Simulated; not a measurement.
# The (100) face of fcc Au (6-atom slab): surface electronic structure, part 2 of 3

Wanted: the bands by layer, the work function or ionisation potential, and valence spectra of the (100) face of fcc Au (6-atom slab). Spin–orbit coupling is left out of the bands unless a step names it.

DFT, PBEsol, plane-wave PAW, default files, scalar-relativistic.

So far, work function, upper face (eV): step 3 (relaxing the atoms) 5.16.

## Step 4: Bands by layer (continued)

A(k,E), middle over k along the path and E. Zero: Fermi level.

Ten even steps from '_' (0.0 eV⁻¹) to '@' (5.1 eV⁻¹), each cell a mean:
```
__..__________________________....__..______________________
____________________________..________..____________________
____________________________________....____________________
__..____________________::--......________________________::
________________________::==..______..____________________--
__________________________..::__..____..______..____________
________________..______..____..__________________..______..
%%==..::::::::--::--::::..____....::----..::::::--::--::::..
++%%++......::----..::--==++++**====++==++::::::==::..::==++
..::++::::::++++--======----::..--==....::--::==++--====----
++====++--++==++**++--::....____::==......--++++++##++::::..
__..::##**==++======--::----==--++====::----==++======--::--
____....++--::==--::..--....::==....--====--::::==--::..::..
--::::..::**++::--**@@**----==++--::++##--++##==::--**@@++--
____..==::====****++##@@@@%%****--::__--**++==++**++++##@@@@
....::--==--::....----==**####==----::--======::....----==**
::::::--%%::..::........____::::::::..::--==....::......____
..::--##==--..............::..::====--::--::::..............
--==##::..--::....--__________--**##@@%%::::--::..::--______
####--::__::==------::......::++::::::::==..::--------::....
::______..__..--::....--======__________....__..--::....--==
______________....____::______________________......__..::__
```
Columns: k along the path (Å⁻¹) from 0 to 6.17 (not evenly spaced); rows upwards: E (eV) from -7.7 to 1.40.

Peaks of A(k,E) at the labelled points: for each region the eleven nearest the zero at most, each over 6 % of that point's highest, and the highest may be left out; weight and spread sum the levels within three half widths or 0.3 eV, so near peaks share levels. Peaks of the spectral function, the first 40 of 150 rows:

```tsv
point	weight on	E (eV)	A (1/eV)	weight near the peak	rms spread of levels (eV)
(½,0)	total	-6.06	13.17	2	0
(½,0)	total	-5.6	13.24	2	0
(½,0)	total	-5.26	13.11	2	0
(½,0)	total	-4.16	12.54	2	0
(½,0)	total	-2.96	25.38	4	0
(½,0)	total	-2.34	13.42	2	0
(½,0)	total	-1.98	21.52	4	0.024
(½,0)	total	-1.58	22.32	4	0.02
(½,0)	total	-1.06	13.08	2	0
(½,0)	top	-6.06	5.331	0.816	0
(½,0)	top	-5.6	5.657	0.861	0
(½,0)	top	-5.26	4.547	0.691	0
(½,0)	top	-4.16	3.882	0.618	0
(½,0)	top	-2.96	8.4	1.323	0
(½,0)	top	-2.34	5.982	0.908	0
(½,0)	top	-1.98	6.808	1.264	0.024
(½,0)	top	-1.56	6.398	1	0.002
(½,0)	top	-1.06	6.464	1	0
(½,0)	middle	-6.4	4.079	1.795	0.099
(½,0)	middle	-6.06	2.503	0.366	0
(½,0)	middle	-5.6	1.927	0.278	0
(½,0)	middle	-5.26	4.011	0.619	0
(½,0)	middle	-4.16	4.772	0.763	0
(½,0)	middle	-2.96	8.573	1.353	0
(½,0)	middle	-2.34	1.453	0.183	0
(½,0)	middle	-1.98	7.896	1.471	0.024
(½,0)	middle	-1.6	12.55	2	0.002
Γ	total	-3.18	13.13	5	0.161
Γ	total	-3.06	8.861	4	0.154
Γ	total	-2.8	9.099	5	0.179
Γ	total	-2.68	14.67	4	0.105
Γ	total	-2.52	8.02	4	0.105
Γ	total	-2.18	8.248	4	0.089
Γ	total	-1.98	19.94	6	0.123
Γ	total	-1.82	14.89	7	0.138
Γ	total	-1.64	13.96	4	0.086
Γ	total	0.22	6.314	1	0
Γ	total	1.26	6.362	1	0
Γ	top	-3.44	4.711	2.009	0.196
Γ	top	-3.18	5.209	1.689	0.147
```

The DOS has structure finer than the step of the table below, so its rows give means over 0.5 eV, whole bins alone (the curve runs from -11.5 to 5.58 eV). Peaks (eV: height): total -5.92: 11.2, -4.33: 16.9, -3.33: 14.0, -2.02: 16.8; Au 5d -5.92: 9.93, -4.33: 16.0, -3.33: 13.3, -2.02: 16.2; Au 6s -6.53: 1.63, 0.78: 0.932, 1.98: 0.959, 2.77: 1.68; Au 6p* 4.58: 2.05, 5.28: 2.72.

* holds the states left over by the projection beside any projected weight of its own. The DOS by E, zero at the Fermi level; means over each step; values in states/eV/cell:

```tsv
E (eV)	total	Au 5d	Au 6s	Au 6p*
-10.5	0	0	0	0
-10.0	0.0140	2.2e-5	0.0139	8.9e-5
-9.5	0.231	9.7e-4	0.229	0.00175
-9.0	0.358	0.00600	0.348	0.00379
-8.5	0.634	0.0256	0.600	0.00817
-8.0	0.781	0.0801	0.690	0.0109
-7.5	1.63	0.484	1.12	0.0206
-7.0	3.99	2.42	1.54	0.0330
-6.5	7.90	6.34	1.51	0.0540
-6.0	9.83	8.62	1.12	0.0918
-5.5	8.28	7.75	0.421	0.115
-5.0	11.0	10.5	0.401	0.145
-4.5	13.9	13.2	0.517	0.206
-4.0	11.6	11.0	0.433	0.185
-3.5	12.7	12.1	0.408	0.194
-3.0	11.8	11.3	0.369	0.128
-2.5	13.0	12.5	0.381	0.121
-2.0	14.7	14.2	0.468	0.0873
-1.5	4.95	4.28	0.589	0.0753
-1.0	1.93	1.08	0.718	0.138
-0.5	1.68	0.686	0.768	0.225
0.0	1.83	0.589	0.860	0.376
0.5	1.69	0.425	0.855	0.414
1.0	1.80	0.371	0.910	0.516
1.5	1.82	0.272	0.822	0.724
2.0	1.82	0.231	0.852	0.733
2.5	2.13	0.249	1.17	0.712
3.0	2.39	0.237	1.34	0.808
3.5	1.88	0.125	0.761	0.990
4.0	1.42	0.0746	0.407	0.938
4.5	2.25	0.112	0.491	1.65
5.0	2.53	0.0790	0.484	1.97
```

Sums over each group's atoms; a table of it gives point samples, which can step over narrow peaks. DOS of the group against E, zero at the Fermi level; 7 of 10 lines; values in states/eV:

```tsv
E (eV)	other layers: Au 5d	layer 1: Au 5d	layer 2: Au 5d	layer 3: Au 5d	middle: Au 5d	other layers: Au 6s	layer 1: Au 6s
-11	0	0	0	0	0	0	0
-10	0	0	0	0	0	0.00129	1.9e-4
-9	0.00198	7.8e-4	0.00121	8.4e-4	8.4e-4	0.0777	0.0135
-8	0.0196	0.00746	0.0121	0.0192	0.0192	0.209	0.0435
-7	0.500	0.0920	0.407	0.675	0.675	0.454	0.131
-6	3.12	0.833	2.29	1.33	1.33	0.471	0.363
-5	3.27	1.40	1.86	2.01	2.01	0.142	0.0931
-4	3.91	2.07	1.84	1.41	1.41	0.125	0.0635
-3	3.80	2.42	1.38	1.69	1.69	0.138	0.110
-2	5.23	2.69	2.54	2.26	2.26	0.192	0.147
-1	0.382	0.198	0.184	0.168	0.168	0.270	0.168
0	0.182	0.0822	0.0995	0.117	0.117	0.313	0.177
1	0.118	0.0505	0.0677	0.0668	0.0668	0.307	0.149
2	0.0777	0.0362	0.0416	0.0444	0.0444	0.286	0.131
3	0.0834	0.0489	0.0345	0.0338	0.0338	0.458	0.240
4	0.0225	0.0127	0.00982	0.0117	0.0117	0.129	0.0553
5	0.0208	0.00842	0.0124	0.0169	0.0169	0.126	0.0378
```

This run's widths, added to any smearing of the DOS itself: Gaussian 0.15 eV, Lorentzian 0.05 eV plus 0.08 an eV of depth. Table of intensity by binding energy, zero at the Fermi level; values in % of the maximum within 13 eV:

```tsv
binding energy (eV)	21.2 eV	100 eV	1253.6 eV	1486.7 eV	5414.7 eV
-1.0	1.14	1.13	1.15	1.15	1.17
-0.5	1.53	1.52	1.55	1.55	1.58
0.0	4.62	4.45	4.89	4.90	5.45
0.5	8.01	7.78	8.46	8.48	9.32
1.0	13.3	13.2	13.7	13.7	14.5
1.5	36.7	36.7	36.9	36.9	37.4
2.0	98.6	98.4	98.7	98.7	98.8
2.5	90.8	93.5	89.8	89.8	89.5
3.0	83.1	84.6	82.6	82.6	82.5
3.5	85.4	86.8	84.9	84.9	84.8
4.0	80.1	79.7	80.2	80.2	80.4
4.5	84.3	80.8	85.5	85.6	86.0
5.0	69.8	66.6	71.0	71.0	71.5
5.5	56.7	53.9	57.8	57.9	58.5
6.0	52.2	48.8	53.8	53.9	55.1
6.5	38.3	34.7	40.3	40.4	41.9
7.0	20.2	18.1	21.7	21.8	23.2
7.5	9.02	8.20	9.94	9.98	11.1
8.0	4.47	4.14	5.04	5.06	5.84
8.5	2.72	2.55	3.13	3.14	3.74
9.0	1.85	1.75	2.13	2.13	2.54
9.5	1.35	1.28	1.52	1.53	1.78
10.0	1.03	0.978	1.12	1.13	1.25
10.5	0.824	0.782	0.876	0.878	0.943
11.0	0.679	0.645	0.714	0.716	0.758
11.5	-	0.543	0.598	0.599	0.629
```

Maxima picked by a test of local sharpness, so broad peaks and shoulders can be missing; peaks within 0.45 eV of a curve's cut are left out. Valence peaks, by row:

```tsv
photon energy (eV)	binding energy (eV)	height (% of the maximum within 13 eV)	main shell	its share (%)
21.2	4.3	89.79	Au 5d	99.71
21.2	3.35	87.9	Au 5d	99.75
21.2	2.05	100	Au 5d	99.82
100	4.25	87.39	Au 5d	99.79
100	3.35	89.39	Au 5d	99.82
100	2.05	100	Au 5d	99.82
1254	4.3	90.65	Au 5d	99.42
1254	3.35	87.37	Au 5d	99.51
1254	2.05	100	Au 5d	99.54
1487	4.3	90.71	Au 5d	99.41
1487	3.35	87.34	Au 5d	99.5
1487	2.05	100	Au 5d	99.54
5415	4.3	91.07	Au 5d	98.73
5415	3.35	87.25	Au 5d	98.91
5415	2.05	100	Au 5d	99
```

The planar mean, electrostatic potential oscillates, so the rows of the table below give means over windows of 2.04 Å about each position, cut where the curve ends. Its maxima inside the range that stand out by 2 % of the span (Å: eV): 9.0: -1.55, 11.1: -1.41, 13.1: -1.59, 15.1: -1.41, 17.2: -1.55. Its minima: 8.0: -14.0, 10.0: -14.4, 12.1: -14.4, 14.1: -14.4, 16.1: -14.4, 18.2: -14.0.

From the Fermi level. The planar mean, electrostatic potential by z; means over each step:

```tsv
z (Å)	planar mean, electrostatic potential (eV)
1.02	5.19
3.06	5.19
5.10	5.14
7.14	-3.14
9.18	-8.69
11.22	-8.60
13.26	-8.74
15.30	-8.60
17.34	-8.61
19.38	0.0138
21.42	5.17
23.46	5.19
25.50	5.19
```

Shapes are the site's partial DOS without matrix elements, which overweights lines from ligand s bands. Intensity, Au L-beta5 against emission energy less the core level's binding energy, zero at the Fermi level; read off at these points:

emission energy less the core level's binding energy (eV), intensity, Au L-beta5 (% of the unpolarised maximum) and a bar from the least value:
```
   -11.50         17 
   -11.00         19 #
   -10.50         22 ##
   -10.00         25 ###
    -9.50         29 ####
    -9.00         34 ######
    -8.50         40 ########
    -8.00         47 ###########
    -7.50         54 #############
    -7.00         62 ################
    -6.50         71 ###################
    -6.00         79 ######################
    -5.50         86 #########################
    -5.00         93 ###########################
    -4.50         97 #############################
    -4.00        100 ##############################
    -3.72        100 ##############################
    -3.50        100 ##############################
    -3.00         97 #############################
    -2.50         93 ###########################
    -2.00         86 #########################
    -1.50         77 ######################
    -1.00         68 ##################
    -0.50         58 ###############
     0.00         50 ############
     0.50         43 #########
     1.00         36 #######
```

Sums over each group's atoms; left-over states aren't shared out by site. Site centres, by row:

```tsv
group	element	shell	occupied states	centre of occupied part (eV)	centre up to the window's top (eV)
layer 1	Au	6s	1.144	-4.107	-1.633
layer 1	Au	5d	9.765	-3.491	-3.385
layer 2	Au	6s	1.055	-5.635	-2.26
layer 2	Au	5d	9.738	-4.09	-3.966
layer 3	Au	6s	1.07	-5.625	-2.165
layer 3	Au	5d	9.728	-4.142	-4.007
middle	Au	6s	1.07	-5.625	-2.165
middle	Au	5d	9.728	-4.142	-4.007
other layers	Au	6s	2.198	-4.84	-1.941
other layers	Au	5d	19.5	-3.79	-3.675
```

Table of broadened DOS, unweighted empty DOS by E, zero at the Fermi level; read off at these points:

E (eV), broadened DOS, unweighted empty DOS (states/eV/cell) and a bar:
```
    -0.93       0.00 
    -0.62       0.00 
    -0.33       0.12 #
    -0.12       0.51 ######
    -0.03       0.83 ##########
     0.17       1.43 #################
     0.47       1.69 ####################
     0.78       1.76 #####################
     1.07       1.80 #####################
     1.27       1.83 ######################
     1.57       1.80 #####################
     1.88       1.79 #####################
     2.17       1.82 ######################
     2.48       2.10 #########################
     2.77       2.50 ##############################
     2.98       2.40 ############################
     3.27       2.04 ########################
     3.58       1.79 #####################
     3.88       1.52 ##################
     4.17       1.64 ###################
     4.38       1.99 ########################
     4.67       2.33 ############################
     4.97       2.53 ##############################
```

The spectra weight each projected shell by its atomic cross section (Dirac–Hartree–Slater) and angular factor, for unpolarised light with the analyser at 90° from the beam. Broadening, on top of any smearing of the DOS itself: a Gaussian of 0.15 eV and a Lorentzian of 0.05 eV plus 0.08 times the binding energy (full widths), Fermi edge at 20 K. Each atom is damped by exp[−depth/(λ cos θ)], θ = 45° from the normal, λ from the universal curve. Curves are cut 10 eV under the photon energy, above any shell that the free atom's threshold puts out of reach, or at the lower edge of the window: 11.2 eV at 21.2 eV, 11.6 eV at 100 eV, 11.6 eV at 1253.6 eV, 11.6 eV at 1486.7 eV and 11.6 eV at 5414.7 eV. A star in tables and legends marks shells that hold the states left over by the projection (1.4 % of the filled ones), a stand-in for orbitals that the files don't project on. Dipole terms alone, which is rough above 3 keV; no background, satellites or final-state effects.

Share of each shell in the spectrum's area (%), by photon energy:

```tsv
shell	21.2 eV	100 eV	1253.6 eV	1486.7 eV	5414.7 eV
Au 6s	0.3	0.5	1.4	1.4	3.0
Au 5d	99.5	99.5	98.6	98.6	96.9
```

Cross sections used, in Mb an electron:

```tsv
shell	21.2 eV	100 eV	1253.6 eV	1486.7 eV	5414.7 eV
Au 6s	0.081	0.0087	3.6e-4	2.8e-4	3.0e-5
Au 5d	3.0	0.18	0.0033	0.0024	1.2e-4
```

Regions along c: top from 15.1 to 22.2 Å, middle from 11.0 to 15.1 Å.

States with weight above 0.08 nearest the zero at (½,0) of the zone, within the window kept, -7.9 to 1.4 eV (levels that the program groups as degenerate share a row):

```tsv
E (eV)	weight, total	weight, top	weight, middle
-5.26	2.00	0.69	0.62
-4.17	2.00	0.62	0.76
-2.97	2.00	0.86	0.28
-2.96	2.00	0.46	1.07
-2.35	2.00	0.91	0.18
-2.00	2.00	0.64	0.71
-1.96	2.00	0.62	0.76
-1.59	2.00	0.00	2.00
-1.55	2.00	1.00	0.00
-1.06	2.00	1.00	0.00
```

States with weight above 0.08 nearest the zero at Γ of the zone, within the window kept, -7.9 to 1.4 eV (levels that the program groups as degenerate share a row):

```tsv
E (eV)	weight, total	weight, top	weight, middle
-2.68	2.00	0.55	0.90
-2.51	1.00	0.35	0.30
-2.18	1.00	0.15	0.69
-1.99	2.00	0.94	0.13
-1.96	1.00	0.35	0.31
-1.83	1.00	0.49	0.02
-1.81	1.00	0.45	0.10
-1.65	2.00	0.64	0.73
0.21	1.00	0.44	0.12
1.26	1.00	0.39	0.22
```

States with weight above 0.08 nearest the zero at (0,½) of the zone, within the window kept, -7.9 to 1.4 eV (levels that the program groups as degenerate share a row):

```tsv
E (eV)	weight, total	weight, top	weight, middle
-4.15	2.00	0.80	0.39
-3.56	2.00	0.75	0.51
-3.23	2.00	0.79	0.42
-2.71	2.00	0.47	1.06
-2.16	2.00	0.90	0.20
-2.14	2.00	0.63	0.73
-1.91	2.00	0.71	0.59
-0.50	2.00	0.49	1.02
-0.14	2.00	0.57	0.86
0.14	2.00	0.99	0.01
```

States with weight above 0.08 nearest the zero at (½,½) of the zone, within the window kept, -7.9 to 1.4 eV (levels that the program groups as degenerate share a row):

```tsv
E (eV)	weight, total	weight, top	weight, middle
-4.15	2.00	0.80	0.39
-3.56	2.00	0.75	0.51
-3.23	2.00	0.79	0.42
-2.71	2.00	0.47	1.06
-2.16	2.00	0.90	0.20
-2.14	2.00	0.63	0.73
-1.91	2.00	0.71	0.59
-0.50	2.00	0.49	1.02
-0.14	2.00	0.57	0.86
0.14	2.00	0.99	0.01
```

The largest force component on a free atom is 0.014 eV/Å, so the atoms are at rest for these settings too. At the Fermi level the DOS is 1.78 states/eV a cell.

Run time: 7.7 s on 8 threads of Arm Neoverse V2, shared host (SCF, states at listed k-points and DOS, PBEsol, Au, 6 atoms, k-mesh 18×18×1, cutoff 420 eV).

(Continued in part 3 of 3.)

[Logs are printed without paths, hosts, clocks, repeated set-up lines and the standing remarks that a program may print on its own settings, such as how far it seeks lower states.]

[Hosts, paths, dates, database ids (printed as entryN), source tags and the programs' standing remarks are cut or masked in the printed files.]

[Maps of the electrostatic potential energy from the program leave out the sawtooth potential of an applied field or a dipole correction, so their vacuum need not be flat; work functions include it.]
